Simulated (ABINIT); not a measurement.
## How the form of the self-energy moves the gap of AlP (F-43m)

How much does the gap of AlP (F-43m) depend on the approximation to the self-energy?

Calculated with ABINIT 10.8.3; PBE and many-body steps on it, plane waves.

Report form: the programs' logs are mostly left out.

## (1) The structure

The structure is cubic, space group F-43m (No. 216). Conventional cell: a = 5.473 Å, b = 5.473 Å, c = 5.473 Å, α = 90.00°, β = 90.00°, γ = 90.00°. Nearest to Al lie 4 P at 2.37 Å. Nearest to P lie 4 Al at 2.37 Å. Farther neighbours are not listed.

As a file:

```cif
data_structure
_symmetry_space_group_name_H-M 'P 1'
_symmetry_Int_Tables_number 1
_cell_length_a 3.8700
_cell_length_b 3.8700
_cell_length_c 3.8700
_cell_angle_alpha 60.000
_cell_angle_beta 60.000
_cell_angle_gamma 60.000
_cell_volume 40.98
loop_
_atom_site_label
_atom_site_type_symbol
_atom_site_fract_x
_atom_site_fract_y
_atom_site_fract_z
_atom_site_occupancy
Al1 Al 0.00000 0.00000 0.00000 1
P2 P 0.75000 0.75000 0.75000 1
```

The cell and positions are those that the Materials Project relaxed with its own functionals (PBE, PBE+U or r2SCAN), kept fixed.

## (2) Empty states on the mesh, 4×4×4 mesh, 182 bands

This step: ABINIT 10.8.3; DFT, PBE, plane waves, norm-conserving pseudopotentials.

The sums over transitions need many empty states on a uniform mesh; this step solves for them.

The input, run.abi:

```
acell 3*1.0 Angstrom
rprim 
  -0.000000000000 2.736483713000 2.736483713000
  2.736483713000 -0.000000000000 2.736483713000
  2.736483713000 2.736483713000 -0.000000000000
ntypat 2
znucl 13 15
natom 2
typat 1 2
xred 
  0.000000000000 0.000000000000 0.000000000000
  0.750000000000 0.750000000000 0.750000000000
pp_dirpath "pseudos"
pseudos "Al.upf, P.upf"
ecut 18
ngkpt 4 4 4
nshiftk 1
shiftk 0 0 0
kptopt 1
chksymbreak 0
irdden 1
istwfk *1
nband 182
prtvol 0
optdriver 6
gwr_task "HDIAGO"
paral_kgb 0
occopt 1
indata_prefix "in"
outdata_prefix "out"
tmpdata_prefix "tmp"
```

The run is started by

```console
> OMP_NUM_THREADS=1 mpirun -n 8 abinit run.abi > log
```

Elapsed: 4.9 s, on 8 MPI ranks of Arm Neoverse N1, shared host; peak memory 0.53 GiB; 39 s of CPU time.

This step gave:

```yaml
gap: 1.587 eV
k_of_the_valence_top: 0, 0, 0
k_of_the_conduction_bottom: 0.5, 0.5, 0
least_direct_gap: 3.223 eV
k_points_computed: 8
lowest_point_of_the_top_converged_band_above_the_valence_top: 137.8456 eV
```

On this mesh the gap is 1.587 eV.

The density comes from a self-consistent run that is not shown.

## (3) Screening, 4×4×4 mesh, 174 bands, screening to 228.6 eV

The RPA dielectric matrix is built and inverted for each q.

This step: RPA screening on PBE, plane waves, norm-conserving pseudopotentials.

Edit run.abi of step 2 so:

```diff
@@ -20,10 +20,11 @@
 chksymbreak 0
-irdden 1
 istwfk *1
-nband 182
-prtvol 0
-optdriver 6
-gwr_task "HDIAGO"
-paral_kgb 0
 occopt 1
+irdwfk 1
+optdriver 3
+nband 174
+ecuteps 8.4
+inclvkb 2
+awtr 1
+symchi 1
 indata_prefix "in"
```

Wall time 18 s (8 MPI ranks); peak memory 0.92 GiB; 2.4 min of CPU time.

Numbers from this step:

```
ε∞ with local fields, on this mesh, along the program's q direction : 10.73
the same without local fields                                       : 12.22
plasma frequency                                                    : 16.41 eV
plane waves in the screening matrix                                 : 331
```

Local fields lower ε∞ by 12 %. On a Γ-centred mesh this coarse the value itself is usually too large, while a short band sum pulls it down.

## (4) G0W0, Godby-Needs plasmon pole

The self-energy is evaluated for the states that the input lists, and the levels follow from it, in one-shot runs by the linearised quasiparticle equation.

This step: G0W0 on PBE, plane waves, norm-conserving pseudopotentials.

Edit run.abi of step 3 so:

```diff
@@ -23,8 +23,17 @@
 irdwfk 1
-optdriver 3
+optdriver 4
 nband 174
+gwcalctyp 0
+ecutsigx 18
+symsigma 1
+nkptgw 2
+kptgw 
+  0.0000000000 0.0000000000 0.0000000000
+  0.5000000000 0.5000000000 0.0000000000
+bdgw 
+  2 8
+  3 6
 ecuteps 8.4
-inclvkb 2
-awtr 1
-symchi 1
+irdscr 1
+ppmodel 1
 indata_prefix "in"
```

Wall time 24 s (8 MPI ranks); peak memory 1.3 GiB.

This step gave:

| Property | Result |
| --- | --- |
| G0W0 gap on the points computed | 2.382 eV |
| starting gap on the mesh | 1.587 eV |
| k of the valence top | 0, 0, 0 |
| k of the conduction bottom | 0.5, 0.5, 0 |
| Z at the valence top | 0.765 |
| Z at the conduction bottom | 0.794 |
| least direct G0W0 gap on the computed points | 4.122 eV |

The gap on the mesh goes from 1.59 eV to 2.38 eV, a correction of +0.79 eV.

## (5) G0W0, Hybertsen-Louie plasmon pole

Edit run.abi of step 4 so:

```diff
@@ -37,3 +37,3 @@
 irdscr 1
-ppmodel 1
+ppmodel 2
 indata_prefix "in"
```

Elapsed: 23 s, on 8 MPI ranks; peak memory 1.2 GiB.

Numbers from this step:

* G0W0 gap on the points computed: 2.504 eV
* starting gap on the mesh: 1.587 eV
* k of the valence top: 0, 0, 0
* k of the conduction bottom: 0.5, 0.5, 0
* Z at the valence top: 0.784
* Z at the conduction bottom: 0.808
* least direct G0W0 gap on the computed points: 4.205 eV

Against G0W0 in ABINIT (4×4×4 mesh, 174 bands, screening to 228.6 eV, Godby-Needs plasmon pole), the gap moves by +0.122 eV.

## (6) G0W0, von der Linden-Horsch plasmon pole

Edit run.abi of step 5 so:

```diff
@@ -37,3 +37,3 @@
 irdscr 1
-ppmodel 2
+ppmodel 3
 indata_prefix "in"
```

Elapsed: 11 s, on 8 MPI ranks; peak memory 1.1 GiB.

This step gave:

```yaml
g0w0_gap_on_the_points_computed: 2.377 eV
starting_gap_on_the_mesh: 1.587 eV
k_of_the_valence_top: 0, 0, 0
k_of_the_conduction_bottom: 0.5, 0.5, 0
least_direct_g0w0_gap_on_the_computed_points: 4.153 eV
```

Against G0W0 in ABINIT (4×4×4 mesh, 174 bands, screening to 228.6 eV, Godby-Needs plasmon pole), the gap moves by −0.005 eV.

## (7) G0W0, Engel-Farid plasmon pole

Edit run.abi of step 6 so:

```diff
@@ -37,3 +37,3 @@
 irdscr 1
-ppmodel 3
+ppmodel 4
 indata_prefix "in"
```

Run time: 10 s. Hardware: 8 MPI ranks; peak memory 1.1 GiB.

This step gave:

```yaml
g0w0_gap_on_the_points_computed: 2.503 eV
starting_gap_on_the_mesh: 1.587 eV
k_of_the_valence_top: 0, 0, 0
k_of_the_conduction_bottom: 0.5, 0.5, 0
least_direct_g0w0_gap_on_the_computed_points: 4.185 eV
```

Against G0W0 in ABINIT (4×4×4 mesh, 174 bands, screening to 228.6 eV, Godby-Needs plasmon pole), the gap moves by +0.121 eV.

## (8) One-shot Hartree-Fock

This step: one-shot Hartree-Fock on PBE, plane waves, norm-conserving pseudopotentials.

Edit run.abi of step 7 so:

```diff
@@ -24,4 +24,4 @@
 optdriver 4
-nband 174
-gwcalctyp 0
+nband 8
+gwcalctyp 5
 ecutsigx 18
@@ -35,5 +35,4 @@
   3 6
-ecuteps 8.4
-irdscr 1
-ppmodel 4
+ixc_sigma 40
+fftgw 31
 indata_prefix "in"
```

The run is started by

```console
> OMP_NUM_THREADS=2 mpirun -n 4 abinit run.abi > log
```

The job ended after 2.9 s (4 MPI ranks; peak memory 0.08 GiB; 11 s of CPU time).

This step gave:

| Property | Result |
| --- | --- |
| quasiparticle gap on the points computed | 7.645 eV |
| starting gap on the mesh | 1.587 eV |
| k of the valence top | 0, 0, 0 |
| k of the conduction bottom | 0.5, 0.5, 0 |
| least direct quasiparticle gap on the computed points | 10.06 eV |

Against G0W0 in ABINIT (4×4×4 mesh, 174 bands, screening to 228.6 eV, Godby-Needs plasmon pole), the gap moves by +5.263 eV.

## (9) Screening, 4×4×4 mesh, 174 bands, screening to 228.6 eV

This step: RPA screening on PBE, plane waves, norm-conserving pseudopotentials.

Edit run.abi of step 8 so:

```diff
@@ -23,16 +23,13 @@
 irdwfk 1
-optdriver 4
-nband 8
-gwcalctyp 5
-ecutsigx 18
-symsigma 1
-nkptgw 2
-kptgw 
-  0.0000000000 0.0000000000 0.0000000000
-  0.5000000000 0.5000000000 0.0000000000
-bdgw 
-  2 8
-  3 6
-ixc_sigma 40
-fftgw 31
+optdriver 3
+nband 174
+ecuteps 8.4
+inclvkb 2
+awtr 1
+symchi 1
+gwcalctyp 2
+nfreqre 16
+freqremax 40 eV
+nfreqim 8
+spmeth 0
 indata_prefix "in"
```

The run is started by

```console
> OMP_NUM_THREADS=1 mpirun -n 8 abinit run.abi > log
```

Elapsed: 3 min, on 8 MPI ranks; peak memory 1.2 GiB; 24 min of CPU time.

Numbers from this step:

```yaml
eps_infinity_with_local_fields_on_this_mesh_along_the_program_s_q_direction: 10.73
the_same_without_local_fields: 12.22
plasma_frequency: 16.41 eV
plane_waves_in_the_screening_matrix: 331
```

## (10) G0W0, contour deformation

This step: G0W0 on PBE, plane waves, norm-conserving pseudopotentials.

Edit run.abi of step 9 so:

```diff
@@ -23,13 +23,16 @@
 irdwfk 1
-optdriver 3
+optdriver 4
 nband 174
+gwcalctyp 2
+ecutsigx 18
+symsigma 1
+nkptgw 2
+kptgw 
+  0.0000000000 0.0000000000 0.0000000000
+  0.5000000000 0.5000000000 0.0000000000
+bdgw 
+  2 8
+  3 6
 ecuteps 8.4
-inclvkb 2
-awtr 1
-symchi 1
-gwcalctyp 2
-nfreqre 16
-freqremax 40 eV
-nfreqim 8
-spmeth 0
+irdscr 1
 indata_prefix "in"
```

The job ended after 15 s (8 MPI ranks; peak memory 1.7 GiB; 2 min of CPU time).

This step gave:

```yaml
g0w0_gap_on_the_points_computed: 2.420 eV
starting_gap_on_the_mesh: 1.587 eV
k_of_the_valence_top: 0, 0, 0
k_of_the_conduction_bottom: 0.5, 0.5, 0
least_direct_g0w0_gap_on_the_computed_points: 4.157 eV
```

Against G0W0 in ABINIT (4×4×4 mesh, 174 bands, screening to 228.6 eV, Godby-Needs plasmon pole), the gap moves by +0.038 eV.

## (11) Screening, 4×4×4 mesh, 174 bands, screening to 228.6 eV

This step: RPA screening on PBE, plane waves, norm-conserving pseudopotentials.

Edit run.abi of step 10 so:

```diff
@@ -23,16 +23,11 @@
 irdwfk 1
-optdriver 4
+optdriver 3
 nband 174
-gwcalctyp 2
-ecutsigx 18
-symsigma 1
-nkptgw 2
-kptgw 
-  0.0000000000 0.0000000000 0.0000000000
-  0.5000000000 0.5000000000 0.0000000000
-bdgw 
-  2 8
-  3 6
 ecuteps 8.4
-irdscr 1
+inclvkb 2
+awtr 1
+symchi 1
+gwcalctyp 1
+nfreqre 0
+nfreqim 16
 indata_prefix "in"
```

It took 94 s on 8 MPI ranks; peak memory 1.1 GiB.

This step gave:

- ε∞ with local fields, on this mesh, along the program's q direction: 10.73
- the same without local fields: 12.22
- plasma frequency: 16.41 eV
- plane waves in the screening matrix: 331

## (12) G0W0, analytic continuation

This step: G0W0 on PBE, plane waves, norm-conserving pseudopotentials.

Edit run.abi of step 11 so:

```diff
@@ -23,11 +23,18 @@
 irdwfk 1
-optdriver 3
+optdriver 4
 nband 174
+gwcalctyp 1
+ecutsigx 18
+symsigma 1
+nkptgw 2
+kptgw 
+  0.0000000000 0.0000000000 0.0000000000
+  0.5000000000 0.5000000000 0.0000000000
+bdgw 
+  2 8
+  3 6
 ecuteps 8.4
-inclvkb 2
-awtr 1
-symchi 1
-gwcalctyp 1
-nfreqre 0
-nfreqim 16
+irdscr 1
+nomegasi 12
+omegasimax 25 eV
 indata_prefix "in"
```

Run time: 18 s. Hardware: 8 MPI ranks; peak memory 1.5 GiB.

This step gave:

| Quantity | Value |
| --- | --- |
| G0W0 gap on the points computed | 2.342 eV |
| starting gap on the mesh | 1.587 eV |
| k of the valence top | 0, 0, 0 |
| k of the conduction bottom | 0.5, 0.5, 0 |
| least direct G0W0 gap on the computed points | 4.073 eV |

Against G0W0 in ABINIT (4×4×4 mesh, 174 bands, screening to 228.6 eV, Godby-Needs plasmon pole), the gap moves by −0.040 eV.

## (13) Side by side

Times are wall times on the hardware named with each run, good to a factor of about two. A run's time includes the screening step that it read.

| run | mesh | bands | screening cutoff (eV) | DFT gap (eV) | gap on the mesh (eV) | direct (eV) | ε∞ used | time |
| --- | --- | --- | --- | --- | --- | --- | --- | --- |
| G0W0, Godby-Needs plasmon pole | 4×4×4 | 174 | 228.6 | 1.587 | 2.382 | 4.122 | 10.73 | 42 s |
| G0W0, Hybertsen-Louie plasmon pole | 4×4×4 | 174 | 228.6 | 1.587 | 2.504 | 4.205 | 10.73 | 41 s |
| G0W0, von der Linden-Horsch plasmon pole | 4×4×4 | 174 | 228.6 | 1.587 | 2.377 | 4.153 | 10.73 | 29 s |
| G0W0, Engel-Farid plasmon pole | 4×4×4 | 174 | 228.6 | 1.587 | 2.503 | 4.185 | 10.73 | 29 s |
| one-shot Hartree-Fock | 4×4×4 | - | - | 1.587 | 7.645 | 10.060 | - | 2.9 s |
| G0W0, contour deformation | 4×4×4 | 174 | 228.6 | 1.587 | 2.420 | 4.157 | 10.73 | 3.2 min |
| G0W0, analytic continuation | 4×4×4 | 174 | 228.6 | 1.587 | 2.342 | 4.073 | 10.73 | 1.9 min |

## (14) Outcome

```yaml
g0w0_godby_needs_plasmon_pole: 2.382 eV
g0w0_hybertsen_louie_plasmon_pole: 2.504 eV
g0w0_von_der_linden_horsch_plasmon_pole: 2.377 eV
g0w0_engel_farid_plasmon_pole: 2.503 eV
one_shot_hartree_fock: 7.645 eV
g0w0_contour_deformation: 2.420 eV
g0w0_analytic_continuation: 2.342 eV
known_limits: not at the basis limit; coarse k mesh
```

In words: G0W0, Hybertsen-Louie plasmon pole: +0.122 eV against G0W0, Godby-Needs plasmon pole. G0W0, von der Linden-Horsch plasmon pole: −0.005 eV against G0W0, Godby-Needs plasmon pole. G0W0, Engel-Farid plasmon pole: +0.121 eV against G0W0, Godby-Needs plasmon pole. One-shot Hartree-Fock: +5.263 eV against G0W0, Godby-Needs plasmon pole. G0W0, contour deformation: +0.038 eV against G0W0, Godby-Needs plasmon pole. G0W0, analytic continuation: −0.040 eV against G0W0, Godby-Needs plasmon pole. Bare exchange alone opens the gap to 7.64 eV; against G0W0, correlation takes back 5.26 eV. Bands and cutoff are finite, so the gap is not at the basis limit. The miss can reach some tenths of an eV and take either sign; the mesh is an error of its own. In the G0W0 runs levels were corrected at 2 k points alone, so a gap called «on the mesh» is the least over those, and an edge elsewhere would be missed. The 4×4×4 mesh is coarse for this cell, which bears on the long-range parts of exchange and screening.

[Paths, hosts, dates, memory and timing lines, banners, echoed tables and standing remarks are left out of the program output.]

[Logs are printed without paths, hosts, clocks, repeated set-up lines and the standing remarks that a program may print on its own settings, such as how far it seeks lower states.]

[Runs of the session that timed out or met a known fault of the program may be left out.]

[Hosts, paths, dates, database ids (printed as entryN), source tags and the programs' standing remarks are cut or masked in the printed files.]

[G0W0 gaps are taken among the corrected bands and points alone; a level outside them can change the order at an edge.]

[Where the unnamed code stands beside ABINIT at settings called matched, ABINIT's density can come from a denser mesh and the files from another edition; pairs whose starting gaps differed by over 0.03 eV were left out, so agreement reads better than it is.]
